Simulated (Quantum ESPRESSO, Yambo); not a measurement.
# MoS2 (P6_3/mmc): changed settings of a GW run in Yambo

What do changed inputs do to GW on MoS2 (P6_3/mmc)?

Program: Yambo 5.3.0. Level of theory: PBE and many-body steps on it, plane waves. Results are calculated unless marked as measured.

The database entry behind the starting cell differs from later determinations by our own check (about 0.3 % long), so it need not match the best structure at ambient conditions.

### 1. The structure

Symmetry: P6_3/mmc, No. 194, hexagonal system. Conventional cell: a = 3.169 Å, b = 3.169 Å, c = 12.324 Å, α = 90.00°, β = 90.00°, γ = 120.00°. Nearest to Mo lie 6 S at 2.41 Å. S has 3 Mo at 2.41 Å nearest. Farther neighbours and most contacts between anions are not listed.

As a file:

```cif
data_structure
_symmetry_space_group_name_H-M 'P6_3/mmc'
_symmetry_Int_Tables_number 194
_cell_length_a 3.1690
_cell_length_b 3.1690
_cell_length_c 12.3240
_cell_angle_alpha 90.000
_cell_angle_beta 90.000
_cell_angle_gamma 120.000
_cell_volume 107.18
loop_
_atom_site_label
_atom_site_type_symbol
_atom_site_symmetry_multiplicity
_atom_site_Wyckoff_symbol
_atom_site_fract_x
_atom_site_fract_y
_atom_site_fract_z
_atom_site_occupancy
Mo1 Mo 2 c 0.33333 0.66667 0.25000 1
S1 S 4 f 0.33333 0.66667 0.62300 1
```

The cell and positions come from the Crystallography Open Database and are kept as given unless a step says otherwise.

### 2. Base

This step: Yambo 5.3.0; G0W0 on PBE, plane waves, norm-conserving pseudopotentials.

G0W0 replaces the xc potential by the self-energy, built once from these orbitals. Only a window of levels is corrected, while the sums run over the empty bands that the input names.

Input file gw1.in:

```
HF_and_locXC
gw0
dyson
ppa
em1d
rim_cut
RandQpts= 1000000
RandGvec= 1 RL
EXXRLvcs= 72 Ry
VXCRLvcs= 288 Ry
Chimod= "HARTREE"
% BndsRnXp
 1 | 118 |
%
NGsBlkXp= 7.5 Ry
% LongDrXp
 1 | 1 | 1 |
%
% GbndRnge
 1 | 118 |
%
DysSolver= "n"
ExtendOut
PPAPntXp= 27.21138 eV
% QPkrange
 1 | 1 | 25 | 28 |
 9 | 9 | 25 | 28 |
 13 | 13 | 25 | 28 |
%
```

Run with:

```
$ OMP_NUM_THREADS=2 mpirun -n 2 yambo -F gw1.in -J gw1 -C gw1 > gw1.log
```

What it wrote:

```text
 Yambo, version 5.3.0

 [02] CORE Variables Setup
 =========================

  [... cell, symmetries and grids as in the set-up ...]

  [02.05] Energies & Occupations
  ==============================

  [X] === General ===
  [X] Electronic Temperature                        :  0.000000  0.000000 [eV K]
  [X] Bosonic    Temperature                        :  0.000000  0.000000 [eV K]
  [X] Finite Temperature mode                       : no
  [X] El. density                                   :  0.48515E+24 [cm-3]
  [X] Fermi Level                                   :  10.99217 [eV]

  [X] === Gaps and Widths ===
  [X] Conduction Band Min                           :  0.888808 [eV]
  [X] Valence Band Max                              :  0.000000 [eV]
  [X] Filled Bands                                  :  26
  [X] Empty Bands                                   :   27  118
  [X] Direct Gap                                    :  1.653901 [eV]
  [X] Direct Gap localized at k                     :  13
  [X] Indirect Gap                                  :  0.888808 [eV]
  [X] Indirect Gap between kpts                     :   1   9
  [X] Last valence band width                       :  1.613815 [eV]
  [X] 1st conduction band width                     :  1.216222 [eV]

 [03] Transferred momenta grid and indexing
 ==========================================

 IBZ Q-points                                      :  14
 BZ  Q-points                                      :   72

 K/Q-points units:
 rlu = crystal or reduced units; cc = cartesian coordinates; iku = interal k-units

 Q [ 1]         [rlu]:  0.000000  0.000000  0.000000
 Q [ 2]         [rlu]:  0.000000  0.000000 -0.500000
 Q [ 3]         [rlu]: -0.39822E-17  0.16667       0.0000
 Q [ 4]         [rlu]: -0.39822E-17  0.16667     -0.50000
 Q [ 5]         [rlu]: -0.79644E-17  0.33333       0.0000
 Q [ 6]         [rlu]: -0.79644E-17  0.33333     -0.50000
 Q [ 7]         [rlu]:  0.11947E-16 -0.50000       0.0000
 Q [ 8]         [rlu]:  0.11947E-16 -0.50000     -0.50000
 Q [ 9]         [rlu]:  0.166667  0.166667  0.000000
 Q [10]         [rlu]:  0.166667  0.166667 -0.500000
 Q [11]         [rlu]:  0.166667  0.333333  0.000000
 Q [12]         [rlu]:  0.166667  0.333333 -0.500000
 Q [13]         [rlu]:  0.333333  0.333333  0.000000
 Q [14]         [rlu]:  0.333333  0.333333 -0.500000

 [04] Coloumb potential Random Integration (RIM)
 ===============================================

  [04.01] RIM initialization
  ==========================

  * Diagonal components only detected *

  8 x (sBL volume)        :  0.038104 [a.u.]
  sBZ random points       :  1000000
  Points outside the sBZ  :   7994252
  RL volume               :  0.342938 [a.u.]
  Integrated volume       :  0.343185 [a.u.]

  [04.02] RIM integrals
  =====================

  Gamma point sphere radius             :  0.061039 [a.u.]
  Points outside the sphere             :   799440
  [Int_sBZ(q=0) 1/q^2]*(Vol_sBZ)^(-1/3) =:  7.614149
                                 should be <:  7.795600

  Summary of Coulomb integrals for non-metallic bands |Q|[au] RIM/Bare

  Q [1] 0.100000E-4 0.976724 * Q [2] 0.134896 0.909773
  Q [3] 0.201919 1.106674 * Q [4] 0.242834 1.050517
  Q [9] 0.349734 1.035767 * Q [10] 0.374847 1.026735
  Q [5] 0.403838 1.026483 * Q [6] 0.425772 1.021260
  Q [11] 0.534227 1.015464 * Q [12] 0.550995 1.013641
  Q [7] 0.605757 1.012041 * Q [8] 0.620595 1.010959
  Q [13] 0.699467 1.009340 * Q [14] 0.712356 1.008709

 [05] Dipoles
 ============

  [05.01] Setup: observables and procedures
  =========================================

  [WARNING] [x,Vnl] slows the Dipoles computation. To neglect it rename the ns.kb_pp file

 [06] Dynamic Dielectric Matrix (PPA)
 ====================================

 [WR./gw1//ndb.pp]---------------------------------------------------------------
  Brillouin Zone Q/K grids (IBZ/BZ)                :   14   72   14   72
  RL vectors                                       :   9289 [WF]
  Coulomb cutoff potential                         : none
  Electronic Temperature                           :  0.000000 [K]
  Bosonic    Temperature                           :  0.000000 [K]
  PPA    diel. fun.  energies                      : Perdew, Burke & Ernzerhof(X)+Perdew, Burke & Ernzerhof(C)
  wavefunctions                                    : Perdew, Burke & Ernzerhof(X)+Perdew, Burke & Ernzerhof(C)
  Global Gauge                                     : length
  X matrix size                                    :  303
  X band range                                     :    1  118
  X e/h energy range                               : -1.000000 -1.000000 [eV]
  X Time ordering                                  : R
  X Hxc Kernel                                     : HARTREE
  X Drude frequency                                :  0.000000  0.000000
  X poles                                          :  100.0000 [o/o]
  RL vectors in the sum                            :   9289
  [r,Vnl] included                                 : yes
  Field direction                                  :  0.577350E-5  0.577350E-5  0.577350E-5
  BZ energy Double Grid                            : no
  BZ energy DbGd points                            : 0
  BZ Q point size factor                           : -1.000000
  X Optical Averaged directions                    : none

 [07] Local Exchange-Correlation + Non-Local Fock
 ================================================

 [VXC] Plane waves :   59645
 [EXS] Plane waves :   7461

 QP @ state[ 1 ] K range:  1  1
 QP @ state[ 1 ] b range:  25  28
 QP @ state[ 2 ] K range:   9   9
 QP @ state[ 2 ] b range:  25  28
 QP @ state[ 3 ] K range:  13  13
 QP @ state[ 3 ] b range:  25  28

 [xc] Functional : Perdew, Burke & Ernzerhof(X)+Perdew, Burke & Ernzerhof(C)
 [xc] LIBXC used to calculate xc functional
  PP Number of Atomic Species                      :  2
  NLCC RL compoments                               :   59645
  PP Number of Atomic Species                      :  2
  NLCC RL compoments                               :   59645

 [xc] E_xc :  -24.88330 [Ha]
      E_xc :  -49.76660 [Ry]

  Local XC kind (lXC) : Perdew, Burke & Ernzerhof(X)+Perdew, Burke & Ernzerhof(C)
  Non-Local XC kind (nlXC) : Hartree-Fock

  Corrections @ K [1] :  [eV]
 <25|nlXC|25> = -16.53592  0.19368E-16 <25|lXC|25> = -15.41329  0.000000
 <26|nlXC|26> = -16.96834  0.10102E-16 <26|lXC|26> = -16.39174  0.75527E-15
 <27|nlXC|27> = -11.21797  0.23329E-17 <27|lXC|27> = -15.68153  0.000000
 <28|nlXC|28> = -11.21809  0.17740E-17 <28|lXC|28> = -15.68153  0.000000

  Corrections @ K [9] :  [eV]
 <25|nlXC|25> = -17.37656 -0.65924E-18 <25|lXC|25> = -16.02370  0.000000
 <26|nlXC|26> = -17.45278  0.99779E-18 <26|lXC|26> = -16.15518 -0.94408E-16
[...]
Corrections @ K [13] :  [eV]
[...]
<26|nlXC|26> = -16.95864  0.11984E-17 <26|lXC|26> = -16.51728 -0.17702E-16
 <27|nlXC|27> = -13.42781 -0.37670E-17 <27|lXC|27> = -17.61131  0.75527E-15
 <28|nlXC|28> = -13.42781  0.16129E-17 <28|lXC|28> = -17.61131 -0.37763E-15

 [08] Dyson equation: Newton solver
 ==================================

  [08.01] G0W0 (W PPA)
  ====================

  [  GW  ] Bands range     :    1  118
  [GW/PPA] G damping       :  0.100000 [eV]

  QP @ state[ 1 ] K range:  1  1
  QP @ state[ 1 ] b range:  25  28
  QP @ state[ 2 ] K range:   9   9
  QP @ state[ 2 ] b range:  25  28
  QP @ state[ 3 ] K range:  13  13
  QP @ state[ 3 ] b range:  25  28

   Sc/G bands                                       :    1  118
   Sc/G damping                                     :  0.100000 ev
   Sc bands terminator                              : no
   Sx RL components                                 :   7461

   QP @ state[ 1 ] K range                          :  1  1
   QP @ state[ 1 ] b range                          :  25  28
   QP @ state[ 2 ] K range                          :   9   9
   QP @ state[ 2 ] b range                          :  25  28
   QP @ state[ 3 ] K range                          :  13  13
   QP @ state[ 3 ] b range                          :  25  28
   GF energies kind                                 : Perdew, Burke & Ernzerhof(X)+Perdew, Burke & Ernzerhof(C)
   GF WF`s kind                                     : Perdew, Burke & Ernzerhof(X)+Perdew, Burke & Ernzerhof(C)
   Xs energies kind                                 : Perdew, Burke & Ernzerhof(X)+Perdew, Burke & Ernzerhof(C)
   Xs WF`s kind                                     : Perdew, Burke & Ernzerhof(X)+Perdew, Burke & Ernzerhof(C)

 [11] Game Over & Game summary
```

Elapsed: 18 min, on 2 MPI ranks of Intel Xeon Platinum 8259CL at 2.50GHz (Skylake/Cascade Lake), shared host; peak memory 1.9 GiB.

This step gave:

```
G0W0 gap on the points computed              : 1.243 eV
starting gap on the mesh                     : 0.8888 eV
k of the valence top                         : 0, 0, 0
k of the conduction bottom                   : 0.1667, 0.1667, 0
least direct G0W0 gap on the computed points : 2.230 eV
Z at the valence top                         : 0.7810
Z at the conduction bottom                   : 0.7893
```

The gap on the mesh goes from 0.89 eV to 1.24 eV, a correction of +0.35 eV.

### 3. Exchange cutoff

gw3.in, as its differences from gw1.in of step 2:

```diff
@@ -8,3 +8,3 @@
 RandGvec= 1 RL
-EXXRLvcs= 72 Ry
+EXXRLvcs= 7 Ry
 VXCRLvcs= 288 Ry
```

Run with:

```
$ OMP_NUM_THREADS=2 mpirun -n 2 yambo -F gw3.in -J gw3,gw1_W -C gw3 > gw3.log
```

What it wrote:

```text
 Yambo, version 5.3.0

 [02] CORE Variables Setup
 =========================

  [... cell, symmetries and grids as in the set-up ...]

  [02.05] Energies & Occupations
  ==============================

  [X] === General ===
  [X] Electronic Temperature                        :  0.000000  0.000000 [eV K]
  [X] Bosonic    Temperature                        :  0.000000  0.000000 [eV K]
  [X] Finite Temperature mode                       : no
  [X] El. density                                   :  0.48515E+24 [cm-3]
  [X] Fermi Level                                   :  10.99217 [eV]

  [X] === Gaps and Widths ===
  [X] Conduction Band Min                           :  0.888808 [eV]
  [X] Valence Band Max                              :  0.000000 [eV]
  [X] Filled Bands                                  :  26
  [X] Empty Bands                                   :   27  118
  [X] Direct Gap                                    :  1.653901 [eV]
  [X] Direct Gap localized at k                     :  13
  [X] Indirect Gap                                  :  0.888808 [eV]
  [X] Indirect Gap between kpts                     :   1   9
  [X] Last valence band width                       :  1.613815 [eV]
  [X] 1st conduction band width                     :  1.216222 [eV]

 [03] Transferred momenta grid and indexing
 ==========================================

 IBZ Q-points                                      :  14
 BZ  Q-points                                      :   72

 K/Q-points units:
 rlu = crystal or reduced units; cc = cartesian coordinates; iku = interal k-units

 Q [ 1]         [rlu]:  0.000000  0.000000  0.000000
 Q [ 2]         [rlu]:  0.000000  0.000000 -0.500000
 Q [ 3]         [rlu]: -0.39822E-17  0.16667       0.0000
[...]
Q [ 8]         [rlu]:  0.11947E-16 -0.50000     -0.50000
 Q [ 9]         [rlu]:  0.166667  0.166667  0.000000
 Q [10]         [rlu]:  0.166667  0.166667 -0.500000
 Q [11]         [rlu]:  0.166667  0.333333  0.000000
 Q [12]         [rlu]:  0.166667  0.333333 -0.500000
 Q [13]         [rlu]:  0.333333  0.333333  0.000000
 Q [14]         [rlu]:  0.333333  0.333333 -0.500000

 [04] Coloumb potential Random Integration (RIM)
 ===============================================

 Summary of Coulomb integrals for non-metallic bands |Q|[au] RIM/Bare

 Q [1] 0.100000E-4 0.976724 * Q [2] 0.134896 0.909773
 Q [3] 0.201919 1.106674 * Q [4] 0.242834 1.050517
 Q [9] 0.349734 1.035767 * Q [10] 0.374847 1.026735
 Q [5] 0.403838 1.026483 * Q [6] 0.425772 1.021260
 Q [11] 0.534227 1.015464 * Q [12] 0.550995 1.013641
 Q [7] 0.605757 1.012041 * Q [8] 0.620595 1.010959
 Q [13] 0.699467 1.009340 * Q [14] 0.712356 1.008709

 [05] Dipoles
 ============

  [05.01] Setup: observables and procedures
  =========================================

 [06] Dynamic Dielectric Matrix (PPA)
 ====================================

   Sc/G bands                                       :    1  118
   Sc/G damping                                     :  0.100000 ev
   Sc bands terminator                              : no
   Sx RL components                                 :  241

   QP @ state[ 1 ] K range                          :  1  1
   QP @ state[ 1 ] b range                          :  25  28
   QP @ state[ 2 ] K range                          :   9   9
   QP @ state[ 2 ] b range                          :  25  28
   QP @ state[ 3 ] K range                          :  13  13
   QP @ state[ 3 ] b range                          :  25  28
   GF energies kind                                 : Perdew, Burke & Ernzerhof(X)+Perdew, Burke & Ernzerhof(C)
   GF WF`s kind                                     : Perdew, Burke & Ernzerhof(X)+Perdew, Burke & Ernzerhof(C)
   Xs energies kind                                 : Perdew, Burke & Ernzerhof(X)+Perdew, Burke & Ernzerhof(C)
   Xs WF`s kind                                     : Perdew, Burke & Ernzerhof(X)+Perdew, Burke & Ernzerhof(C)

 [11] Game Over & Game summary
```

Wall time 4.9 min (2 MPI ranks); peak memory 1.9 GiB; 18 min of CPU time.

Numbers from this step:

- G0W0 gap on the points computed: 1.083 eV
- starting gap on the mesh: 0.8888 eV
- k of the valence top: 0, 0, 0
- k of the conduction bottom: 0.1667, 0.1667, 0
- least direct G0W0 gap on the computed points: 2.234 eV
- Z at the valence top: 0.7810
- Z at the conduction bottom: 0.7893

### 4. Scissors in G

gw5.in, as its differences from gw3.in of step 3:

```diff
@@ -8,3 +8,3 @@
 RandGvec= 1 RL
-EXXRLvcs= 7 Ry
+EXXRLvcs= 72 Ry
 VXCRLvcs= 288 Ry
@@ -29 +29,4 @@
 %
+% GfnQP_E
+ 1.0 | 1.0 | 1.0 |
+%
```

Run with:

```
$ OMP_NUM_THREADS=2 mpirun -n 2 yambo -F gw5.in -J gw5,gw1_W -C gw5 > gw5.log
```

What it wrote:

```text
 Yambo, version 5.3.0

 [02] CORE Variables Setup
 =========================

  [... cell, symmetries and grids as in the set-up ...]

  [02.05] Energies & Occupations
  ==============================

  [X] === General ===
  [X] Electronic Temperature                        :  0.000000  0.000000 [eV K]
  [X] Bosonic    Temperature                        :  0.000000  0.000000 [eV K]
  [X] Finite Temperature mode                       : no
  [X] El. density                                   :  0.48515E+24 [cm-3]
  [X] Fermi Level                                   :  10.99217 [eV]

  [X] === Gaps and Widths ===
  [X] Conduction Band Min                           :  0.888808 [eV]
  [X] Valence Band Max                              :  0.000000 [eV]
  [X] Filled Bands                                  :  26
  [X] Empty Bands                                   :   27  118
  [X] Direct Gap                                    :  1.653901 [eV]
  [X] Direct Gap localized at k                     :  13
  [X] Indirect Gap                                  :  0.888808 [eV]
  [X] Indirect Gap between kpts                     :   1   9
  [X] Last valence band width                       :  1.613815 [eV]
  [X] 1st conduction band width                     :  1.216222 [eV]

 [03] Transferred momenta grid and indexing
 ==========================================

 IBZ Q-points                                      :  14
 BZ  Q-points                                      :   72

 K/Q-points units:
 rlu = crystal or reduced units; cc = cartesian coordinates; iku = interal k-units

 Q [ 1]         [rlu]:  0.000000  0.000000  0.000000
 Q [ 2]         [rlu]:  0.000000  0.000000 -0.500000
 Q [ 3]         [rlu]: -0.39822E-17  0.16667       0.0000
[...]
[G+QP] 1st conduction band width                  :  1.216222 [eV]

  [coarse-grid] Minimum Bare Gap        [ev]:  0.888808
  [coarse-grid] Minimum Gap Correction  [ev]:  1.000000

  Eqp @ K [ 1]
  -61.53053 -61.53053 -35.68062 -35.68049 -35.45350 -35.45350 -35.45343 -35.45343
  -14.95375 -14.68378 -13.74441 -13.30204  -6.85890  -5.82641  -3.48289  -3.26956
  -3.269558 -3.256281 -3.256281 -2.175774 -2.175774 -2.129118 -2.129118 -1.183267
[...]
Eqp @ K [ 2]
[...]
Eqp @ K [ 3]
[...]
Eqp @ K [ 8]
[...]
Eqp @ K [ 9]
[...]
[... 25 further rows ...]
   11.93246  11.93246  12.18685  12.18686  12.87952  12.87952  13.06251  13.06251
   13.49052  13.49052  14.40457  14.40458  15.77368  15.77368  18.36926  18.36927

 [06] Dipoles
 ============

  [06.01] Setup: observables and procedures
  =========================================

 [07] Dynamic Dielectric Matrix (PPA)
 ====================================

   Sc/G bands                                       :    1  118
   Sc/G damping                                     :  0.100000 ev
   Sc bands terminator                              : no
   Sx RL components                                 :   7461

   QP @ state[ 1 ] K range                          :  1  1
   QP @ state[ 1 ] b range                          :  25  28
   QP @ state[ 2 ] K range                          :   9   9
   QP @ state[ 2 ] b range                          :  25  28
   QP @ state[ 3 ] K range                          :  13  13
   QP @ state[ 3 ] b range                          :  25  28
   GF energies kind                                 : Perdew, Burke & Ernzerhof(X)+Perdew, Burke & Ernzerhof(C)+ user defined corrections @E
   GF WF`s kind                                     : Perdew, Burke & Ernzerhof(X)+Perdew, Burke & Ernzerhof(C)
   Xs energies kind                                 : Perdew, Burke & Ernzerhof(X)+Perdew, Burke & Ernzerhof(C)
   Xs WF`s kind                                     : Perdew, Burke & Ernzerhof(X)+Perdew, Burke & Ernzerhof(C)

 [12] Game Over & Game summary
```

It took 3.9 min on 2 MPI ranks; peak memory 1.8 GiB.

This step gave:

* G0W0 gap on the points computed: 1.318 eV
* starting gap on the mesh: 0.8888 eV
* k of the valence top: 0, 0, 0
* k of the conduction bottom: 0.1667, 0.1667, 0
* least direct G0W0 gap on the computed points: 2.311 eV
* Z at the valence top: 0.7855
* Z at the conduction bottom: 0.7987

The program's own table gives 1.519 eV, which is too large where the input levels are shifted: this version takes Σc at the unshifted level E₀, yet steps from the shifted one. The value above is the Newton step from E₀, E₀ + Z(Σc + Σx − Vxc), rebuilt from the printed columns.

[end of part 1 of 2]

[Paths, hosts, dates, memory and timing lines, banners, echoed tables and standing remarks are left out of the program output.]

[Logs are printed without paths, hosts, clocks, repeated set-up lines and the standing remarks that a program may print on its own settings, such as how far it seeks lower states.]

[Runs of the session that timed out or met a known fault of the program may be left out.]

[Hosts, paths, dates, database ids (printed as entryN), source tags and the programs' standing remarks are cut or masked in the printed files.]

[This study's Quantum ESPRESSO runs used version 7.5.]
